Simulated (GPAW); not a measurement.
Planning a run of GPAW 26.7.0 on TePb (Fm-3m). The input:

```python
import json
import numpy as np
from gpaw.mpi import world
from gpaw.response.g0w0 import G0W0

gw = G0W0('full.gpw',
    filename='gw',
    kpts=[0, 7],
    bands=(8, 12),
    ecut=100,
    nbands=153,
    integrate_gamma='WS',
    frequencies={'type': 'nonlinear', 'domega0': 0.1, 'omega2': 15.0},
    eta=0.1,
    nblocksmax=True)
gw.calculate()
res = {mode: {k: v for k, v in r.items() if k != 'sigma_eskwn'}
       for mode, r in gw.all_results.items()}

if world.rank == 0:
    with open('result.json', 'w') as f:
        json.dump(res, f, default=lambda x: x.tolist())
```

```sh
mpirun -n 4 gpaw python run.py
```

The stored states that it reads are on a 4×4×4 mesh. It takes space group Fm-3m (No. 225, cubic). Conventional cell: a = 6.462 Å, b = 6.462 Å, c = 6.462 Å, α = 90.00°, β = 90.00°, γ = 90.00°. Nearest to Te lie 6 Pb at 3.23 Å. Nearest to Pb lie 6 Te at 3.23 Å. Farther neighbours and most contacts between anions are not listed.

Q: Estimate wall time and host memory on 4 MPI ranks of Arm Neoverse V1, shared host.

It took 83 s; on shared hardware allow 41 s to 2.8 min. Peak host memory was 1.6 GiB.

The screening grows as filled bands × empty bands × pairs of k points, times the square of the screening basis for the matrix.

[Paths, hosts, dates, memory and timing lines, banners, echoed tables and standing remarks are left out of the program output.]

[Logs are printed without paths, hosts, clocks, repeated set-up lines and the standing remarks that a program may print on its own settings, such as how far it seeks lower states.]

[Runs of the session that timed out or met a known fault of the program may be left out.]

[Hosts, paths, dates, database ids (printed as entryN), source tags and the programs' standing remarks are cut or masked in the printed files.]
